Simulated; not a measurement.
# S_i (6-fold void) in SrAl2S4 (Cccm), charge −1, part 2 of 2

How does the lattice of SrAl2S4 (Cccm) respond to S_i (6-fold void) at charge −1, and which states lie at the filling edge? The model is a cell of 56 host atoms with 1 S put in.

Plane-wave PAW DFT, PBEsol; relaxation and single points of a defect supercell at fixed charge in a uniform background.

So far: The structure; Relaxing the atoms, PBEsol.

## (3) Single point on the relaxed structure

Level of this step: plane-wave PAW DFT, PBEsol; single point of a charged defect supercell on the structure relaxed with PBEsol.

Defect states can disperse in a cell of this size, so the energy is taken again at a 2×2×2 shifted mesh, on the relaxed structure. This run also reports how far each state near the gap is spread, and the spin density at the nuclei.

The sampling is now a 2×2×2 shifted mesh.

The input, qm1_M1.point/input.yaml:

```yaml
crystal:
  checkpoint: "../qm1_M1.relax.run"
  host: checkpoint
total_charge: -1
basis:
  ecutwfc: 420
  xc_grid: 2
hamiltonian:
  xc: pbesol
kpoints:
  mp_grid: { grid: [2, 2, 2], shift: [0.5, 0.5, 0.5] }
magnetization:
  spin_polarized: true
  initial_magnetization: 1
  spin_locking: { lock_magnetization: hard }
scf:
  occupations: { method: fermi_dirac, width: 0.01 }
  max_iter: 100
output:
  forces: true
  eigenvalues: true
  charged_corrections:
    epsilon: [5.15, 4.65, 4.64]
    static_epsilon: [9.32, 8.46, 7.92]
    defect_position: [0.110877, 0.110877, 0.889123]
  eigenstates: { localisation: true }
  populations: true
  efg: {}
  band_densities: [{ bands: [v1, v1] }, { bands: [c1, c1] }]
  write_density: true
  write_potential: true
  volumetric_format: npy
  elf: true
checkpoint:
  read: "../qm1_M1.relax.run"
  write: "../qm1_M1.point.run"
  compress: false
  write_wavefunctions: false
  write_every: 100000
```

The run is started by

```
dft run input.yaml --threads 4 --pin off --max-ram 7536MiB --backend cpu --events-out ev --progress --plain --runs-dir out
```

Numbers of over 12 decimals in the logs are rounded to 6 here.

Log:

```text
[...]
crystal.checkpoint: the structure is that of <dir>, a `relax` run, at its step 7: its result, under pbesol at a charge of -1 e; 57 atoms read, 0 with a starting moment; crystal.structure_sha256 for this input is
Sr: output.efg is read without spin–orbit coupling, which moves field gradients at and beside such atoms by some per cent and up to a factor of two; PAW files take it under magnetization.noncollinear and magnetization.spin_orbit
[...]
Crystal: 57 atoms, lattice volume = 1277.713 Å³
Basis set: ecut = 420 eV, 24919 PW (Γ), exchange–correlation on 200×162×160 points (8 copies of the dense FFT grid, shifted against one another)
Bands: 221, of which v1, the nominal top of the filled ones, is band 164 counted from 1 (163 counted from 0)
Symmetry: 1 space group operations
[...]
k-points: 4 of 8 (time reversal used)
[...]
Stability of the state it starts from, as read at its close in the collinear treatment: not read negative (Ritz values of 1 − χ₀K, real part plus size of imaginary part, from 0.66 to 1.1, by its mixing steps under no symmetry); [...]
Starting moments: Σ|m| = 1 μB on 57 of 57 sites; this step starts from the density that it was given
[...]
iter 1 solved again at ethr=7.17e-7 eV; its pass at ethr=3.10e-3 eV (dr2=2.35e-3 eV) is discarded
[...]
SCF iter   8: F=-65606.315147 eV  HF=-65606.315147 eV  |F-HF|=1.46e-10  |Δ(HF+E_count)|=   3.07e-9  Δρ=1.52e-7 (↑8.82e-8 ↓1.52e-7)  dr2=8.20e-10  dr2_m=7.09e-11  M=1.000 μB ∫|m|=1.089 μB  ethr=3.56e-12  ⟨swp⟩=8.5  Hψ=9531  notcnv=0
SCF 1 converged in 8 iterations: F = -65606.315147 eV  dr2 = 8.20e-10
[...]
SCF converged after 8 iterations
[...]
Magnetization: 1.0000 μB (164.0000 up, 163.0000 down)
Absolute magnetization: 1.0877 μB (∫|ρ↑−ρ↓|, with the PAW one-centre terms)
[...]
Per-site moments (μB) at R_I (Å): [(0.000417286, 1.264509), (-0.00298778, 1.152581), (-0.00296657, 1.152711), [... 54 left out ...]
Free energy (F): -65606.315147 eV
[...]
Internal energy: -65606.315146 eV  (E = F + TS)
E sigma→0 (E₀):  -65606.315146 eV
Entropy (-TS):   -0.000000 eV (-0.000 meV/atom)
Fermi energy:    6.368009 (↑ 7.260789, ↓ 6.368009) eV
[...]
--- Forces (eV/Å), atoms counted from 1 ---
  atom   1  Sr     0.00184042    -0.00528408    -0.00551474
  atom   2  Sr     0.00625178     0.00146688     0.00766422
  atom   3  Sr    -0.00446394    -0.00445385    -0.00870084
  [... 12 atoms left out ...]
  atom  16  Al    -0.00566888    -0.00038974     0.00280841
  [... 10 atoms left out ...]
  atom  27  S      0.01534191     0.00895842     0.00027553
  [... 2 atoms left out ...]
  atom  30  S     -0.01975116    -0.00404668    -0.00759941
  [... 11 atoms left out ...]
  atom  42  S     -0.01503947     0.00633971    -0.00299369
  [... 1 atom left out ...]
  atom  44  S     -0.02210033    -0.00386440     0.00091124
  atom  45  S      0.02335969     0.00215232     0.01447703
  atom  46  S      0.01869687    -0.00285147     0.01303961
  [... 10 atoms left out ...]
  atom  57  S     -0.00234477     0.01883018    -0.00650724
  max |Σ_I F_I| component: 4.03e-6 eV/Å
--- PAW observables at the nuclei: V_zz in 10²¹ V/m², potentials from the cell's mean, atoms counted from 1 ---
  [... 2 lines on atoms farther from the defect left out ...]
  atom   2  Sr V_zz =    -3.817649   η = 0.4304   by run symmetry: allowed
            electrostatic potential = -5506.885431 V   contact ρ = 400380.739529 e/Å³   contact ρ_s (e/Å³): all electrons -0.109032, valence -0.108330
  atom   3  Sr V_zz =    -3.809170   η = 0.4321   by run symmetry: allowed
[...]
atom  16  Al V_zz =    -1.720680   η = 0.4037   by run symmetry: allowed
[...]
atom  27  S  V_zz =    -5.678179   η = 0.6531   by run symmetry: allowed
[...]
atom  30  S  V_zz =    -5.657071   η = 0.6484   by run symmetry: allowed
[...]
atom  42  S  V_zz =    -4.738569   η = 0.6893   by run symmetry: allowed
[...]
atom  44  S  V_zz =    -4.782270   η = 0.6918   by run symmetry: allowed
[...]
atom  45  S  V_zz =    -4.788549   η = 0.6910   by run symmetry: allowed
[...]
atom  46  S  V_zz =    -4.743358   η = 0.7130   by run symmetry: allowed
[...]
atom  57  S  V_zz =   +26.040808   η = 0.1368   by run symmetry: allowed
[...]
F Makov-Payne    = n/a  (the rows are of the electrons' constant alone; dft place-levels tells what screens the charge)
[...]
--- Band table (eV; the first three rows and the last of 8) ---
[...]
[... further k-points left out ...]
--- Löwdin populations: 57 sites ---
  site symbol       q [e]    m [muB]
     0     Sr      8.3297     0.0014
     1     Sr      8.3364    -0.0020
     2     Sr      8.3364    -0.0020
  [... 12 atoms left out ...]
    15     Al      2.4471    -0.0019
  [... 10 atoms left out ...]
    26      S      6.5538     0.0046
  [... 2 atoms left out ...]
    29      S      6.5535     0.0040
  [... 11 atoms left out ...]
    41      S      6.5343     0.0382
  [... 1 atom left out ...]
    43      S      6.5330     0.0400
    44      S      6.5362     0.0358
    45      S      6.5337     0.0401
  [... 10 atoms left out ...]
    56      S      6.6946     0.7759
  spilling = 0.012777 (of n_electrons = 327.000000)
--- Band densities, each state counted as filled ---
  window                                       electrons  max residual (eV)  cut levels
  bands: [v1, v1]                    1.000000 + 1.000000             1.9e-4           0
  bands: [c1, c1]                    1.000000 + 1.000000             3.9e-4           0
```

Elapsed: 3.5 min, on 4 threads of Arm Neoverse V1, shared host; peak memory 5.4 GiB.

Under PBEsol at a 2×2×2 shifted mesh the largest force component on this structure is 0.03 eV/Å.

States next to the filling edge at the first k-point, on the run's own zero (eigenstates.tsv). The participation number counts the atoms that a state is spread over, of 57; bands count from 0.

| spin | band | energy (eV) | occupation | participation | largest share on | share |
| --- | --- | --- | --- | --- | --- | --- |
| down | 157 | 4.375 | 1.00 | 32.3 | S41 | 0.05 |
| down | 158 | 4.410 | 1.00 | 26.6 | S43 | 0.07 |
| down | 159 | 4.431 | 1.00 | 33.3 | S37 | 0.06 |
| down | 160 | 4.458 | 1.00 | 34.1 | S27 | 0.05 |
| down | 161 | 5.421 | 1.00 | 2.9 | S57 | 0.58 |
| down | 162 | 6.219 | 1.00 | 2.3 | S57 | 0.65 |
| down | 163 | 6.508 | 0.00 | 2.4 | S57 | 0.64 |
| down | 164 | 8.512 | 0.00 | 36.6 | Sr7 | 0.07 |
| down | 165 | 8.623 | 0.00 | 46.7 | Sr5 | 0.05 |
| down | 166 | 8.640 | 0.00 | 45.4 | Sr8 | 0.05 |
| down | 167 | 8.723 | 0.00 | 51.8 | Al23 | 0.03 |
| up | 158 | 4.402 | 1.00 | 28.4 | S43 | 0.07 |
| up | 159 | 4.415 | 1.00 | 32.4 | S41 | 0.05 |
| up | 160 | 4.449 | 1.00 | 33.3 | S27 | 0.05 |
| up | 161 | 5.229 | 1.00 | 3.1 | S57 | 0.56 |
| up | 162 | 5.555 | 1.00 | 3.0 | S57 | 0.56 |
| up | 163 | 5.998 | 1.00 | 2.4 | S57 | 0.64 |
| up | 164 | 8.506 | 0.00 | 36.7 | Sr7 | 0.07 |
| up | 165 | 8.617 | 0.00 | 47.6 | Sr5 | 0.04 |
| up | 166 | 8.636 | 0.00 | 43.9 | Sr8 | 0.06 |
| up | 167 | 8.719 | 0.00 | 51.8 | Sr8 | 0.03 |
| up | 168 | 8.780 | 0.00 | 50.9 | Al24 | 0.03 |

Under PBEsol at the first k-point of a 2×2×2 shifted mesh, the highest filled state is spin down, spread over 2 of 57 atoms, and the lowest empty one, 0.29 eV above it, is spin down, spread over 2 of 57 atoms.

Valence electrons by atom (Löwdin), nearest atoms first, with the excess over far atoms of the same element, which can also hold differences between inequivalent host sites (the log counts sites from 0):

| atom | distance from the centre (Å) | electrons | excess |
| --- | --- | --- | --- |
| S57 | 0.30 | 6.695 | 0.121 |
| Sr2 | 2.80 | 8.336 | 0.008 |
| Sr3 | 2.81 | 8.336 | 0.008 |
| S30 | 3.07 | 6.554 | -0.021 |
| S27 | 3.08 | 6.554 | -0.020 |
| S45 | 3.14 | 6.536 | -0.038 |
| S46 | 3.15 | 6.534 | -0.040 |
| S42 | 3.29 | 6.534 | -0.040 |

The largest moments in the atoms' spheres: S57 0.58, S46 0.03, S44 0.03, S42 0.03, S45 0.03, S38 0.00 μB.

Contact couplings A = (2/3) μ0 ge μB gN μN ρs / (2S h), for each element's most abundant magnetic isotope:

| atom | isotope | distance from the centre (Å) | contact spin density (e/Å³) | A (MHz) |
| --- | --- | --- | --- | --- |
| S46 | 33S | 3.15 | 0.346 | 17.6 |
| S44 | 33S | 3.32 | 0.343 | 17.5 |
| S42 | 33S | 3.29 | 0.334 | 17.0 |
| S45 | 33S | 3.14 | 0.311 | 15.8 |
| S57 | 33S | 0.30 | 0.207 | 10.6 |
| Al10 | 27Al | 4.65 | 0.0417 | 7.2 |
| Al20 | 27Al | 4.97 | 0.0415 | 7.2 |
| Al24 | 27Al | 4.96 | 0.0394 | 6.8 |
| Al15 | 27Al | 4.65 | 0.0364 | 6.3 |
| Sr3 | 87Sr | 2.81 | -0.109 | 3.1 |

Spin density in the ac plane at fractional y = 0.111, through the centre, with atoms of Sr and Al and S within 0.45 Å of it.

Values in e/Å³, 13 rows by 16 columns, each cell a mean:
```
0.00 0.07 0.13 0.01 0.00 0.00 0.00 0.00 0.00 0.00 0.00 0.00 0.00 0.00 0.00 0.00
0.01 0.08 0.16 0.07 0.00 0.00 0.00 0.00 0.00 0.00 0.00 0.00 0.00 0.00 0.00 0.00
0.00 0.06 0.10 0.01 0.00 0.00 0.00 0.00 0.00 0.00 0.00 0.00 0.00 0.00 0.00 0.00
0.01 0.01 0.02 0.01 0.00 0.00 0.00 0.00 0.00 0.00 0.00 0.00 0.00 0.00 0.00 0.00
0.01 0.01 0.00 0.00 0.00 0.00 0.00 0.00 0.00 0.00 0.00 0.00 0.00 0.00 0.00 0.00
0.00 0.00 0.00 0.00 0.00 0.00 0.00 0.00 0.00 0.00 0.00 0.00 0.00 0.00 0.00 0.00
0.00 0.00 0.00 0.00 0.00 0.00 0.00 0.00 0.00 0.00 0.00 0.00 0.00 0.00 0.00 0.00
0.00 0.00 0.00 0.00 0.00 0.00 0.00 0.00 0.00 0.00 0.00 0.00 0.00 0.00 0.00 0.00
0.00 0.00 0.00 0.00 0.00 0.00 0.00 0.00 0.00 0.00 0.00 0.00 0.00 0.00 0.00 0.00
0.01 0.00 0.00 0.00 0.00 0.00 0.00 0.00 0.00 0.00 0.00 0.00 0.00 0.00 0.00 0.00
0.01 0.01 0.00 0.00 0.00 0.00 0.00 0.00 0.00 0.00 0.00 0.00 0.00 0.00 0.00 0.00
0.00 0.01 0.00 0.00 0.00 0.00 0.00 0.00 0.00 0.00 0.00 0.00 0.00 0.00 0.00 0.00
0.00 0.01 0.00 0.00 0.00 0.00 0.00 0.00 0.00 0.00 0.00 0.00 0.00 0.00 0.00 0.00
```
Columns run along a (14.7 Å), rows up along c (11.9 Å). Atoms in or near the plane, at fractional coordinates: Sr at (0.62, 0.38), Sr at (0.63, 0.88), Al at (0.88, 0.38), Al at (0.88, 0.88), Al at (0.37, 0.36), Al at (0.37, 0.87), S at (0.34, 0.08), S at (0.09, 0.17), S at (0.08, 0.66), S at (0.59, 0.16), S at (0.58, 0.67), S at (0.12, 0.87).

ELF of down spins in the ac plane at fractional y = 0.111, through the centre, with atoms of Sr and Al and S within 0.45 Å of it. It is the smooth field of the valence electrons, not physical close to the nuclei.

Ten even steps from '0' (0.00) to '9' (0.94), each cell a mean:
```
38986310000124799887214775200001125798631
27997432001221147765215888861001220135531
14896125410232000232102783487201231000121
21367448862123100034310387468610122100144
75224689995101211378875226889720001111589
98752258986200012489998852256410000012589
87787312442111000258986798300013442100368
85258841001245531025884269840037898630137
78657984002589997311588779972027999985114
47999996201589999851148999984014788899621
02688885200378877985102478863001588889862
10135542000147887897201112321000258999874
10000100000124799887314775200001124799864
10000000001221258876314888861001210035642
00000000001232001343102783487201231000121
32100000000123200023210387468610122100155
87642000000012210168764226889720001111589
99886300000000112479988751255410000011489
87689730024543100258987898300013542100258
87448972026888741025885369830148998620026
68888995115899997411588668972148999985102
14789986202689889851158999984015888898410
01235764101478867985102578874102688888720
25531121000147888897200112331000368998731
```
Columns run along a (14.7 Å), rows up along c (11.9 Å). Atoms in or near the plane, at fractional coordinates: Sr at (0.62, 0.38), Sr at (0.63, 0.88), Al at (0.88, 0.38), Al at (0.88, 0.88), Al at (0.37, 0.36), Al at (0.37, 0.87), S at (0.34, 0.08), S at (0.09, 0.17), S at (0.08, 0.66), S at (0.59, 0.16), S at (0.58, 0.67), S at (0.12, 0.87).

Valence density in the ac plane at fractional y = 0.111, through the centre, with atoms of Sr and Al and S within 0.45 Å of it. It is the smooth field of the valence electrons, not physical close to the nuclei.

Ten even steps from '0' (0.0 e/Å³) to '9' (2.6 e/Å³), each cell a mean:
```
00121100000000112210001232000000000111000
01233320000000001100001588520000000000000
00133232100000000000000388883000000000000
00013334210000000000000148897200000000000
10001234310000000011110002576200000000011
22100011110000000012232100011100000000012
44321000000000000001344321000000000000012
33233100000000000000133233100000111000001
13334210000012210000013443200000123210000
01233210000013432100001233210000123331000
00001100000012344310000001100000012332100
00000000000001234321000000000000001232100
00000000000000122221001232000000000111100
00000000000000001110001588520000000000000
00000000000000000000000388883000000000000
00000000000000000000000148897200000000000
11000000000000000001100002575200000000011
33210000000000000011222100011100000000012
34332000000000000001244321000000000000001
23333200000011000000133333100001111000000
02344310000123321000013334200001233210000
00122210000023443100001233210000133321000
00000000000012334310000011100000013332000
00000000000001233320000000000000001222100
```
Columns run along a (14.7 Å), rows up along c (11.9 Å). Atoms in or near the plane, at fractional coordinates: Sr at (0.62, 0.38), Sr at (0.63, 0.88), Al at (0.88, 0.38), Al at (0.88, 0.88), Al at (0.37, 0.36), Al at (0.37, 0.87), S at (0.34, 0.08), S at (0.09, 0.17), S at (0.08, 0.66), S at (0.59, 0.16), S at (0.58, 0.67), S at (0.12, 0.87).

From the caveats of place-levels on the PBEsol run of this state at a 2×2×2 shifted mesh, each cut to its opening words:

- charge −1 (1 μB): its displacements don't fall off away from the defect: farther atoms stand 0.013 Å off the host's places

## (4) Outcome

| Quantity | Value |
| --- | --- |
| charge | −1 |
| total moment | 1.00 μB, locked in the input |
| energy gained in the first finished relaxation of this state as set up | 1.26 eV, from the start as set up |
| largest displacement from the places given at the start | 0.30 Å |
| neighbours of S57 | Sr 2.79, Sr 2.79, S 3.20, S 3.20, S 3.22, S 3.23 Å |
| highest filled state at the first k-point | spin down, spread over 2 of 57 atoms |
| lowest empty state at the first k-point | 0.29 eV above it, spin down, spread over 2 of 57 atoms |
| largest moment in an atom's sphere | 0.58 μB on S57 |
| largest contact hyperfine coupling | 17.6 MHz (33S, S46) |

In words: At charge −1 the cell relaxes by 1.26 eV from its start (a figure that depends in part on that start) in its first finished relaxation; after the last one (PBEsol) atoms stand up to 0.30 Å from the places given at the start; at the first k-point the highest filled state is spread over 2 of 57 atoms and the lowest empty one lies 0.29 eV above it. place-levels (PBEsol) holds charge −1 at 1 μB, and puts (0/−1) at 2.81 eV (no change of the lowest state) and (−1/−2) at 1.39 eV (no change of the lowest state) above the valence top, with a gap of 3.80 eV. The energy fell by 1.259 eV from the randomly displaced start; against the sites as typed, S57 ends farthest off, by 0.30 Å, once the mean shift is taken out. Against a neutral run at the same places, place-levels reads the difference in charge as narrow (1.50 Å where it is widest against the cell, wide from 1.60 Å); the carrier so read can be that of either run. What this leaves open: PBEsol makes the gap too small and tends to spread out bound carriers.

[Logs are printed without paths, hosts, clocks, repeated set-up lines and the standing remarks that a program may print on its own settings, such as how far it seeks lower states.]

[Hosts, paths, dates, database ids (printed as entryN), source tags and the programs' standing remarks are cut or masked in the printed files.]

[A defect's name tells the site on which it was built; relaxed atoms can leave that site.]

[For some hosts the program warned that the k-mesh of the response run may be too coarse for force constants and the static dielectric constant; such warnings are not shown here.]
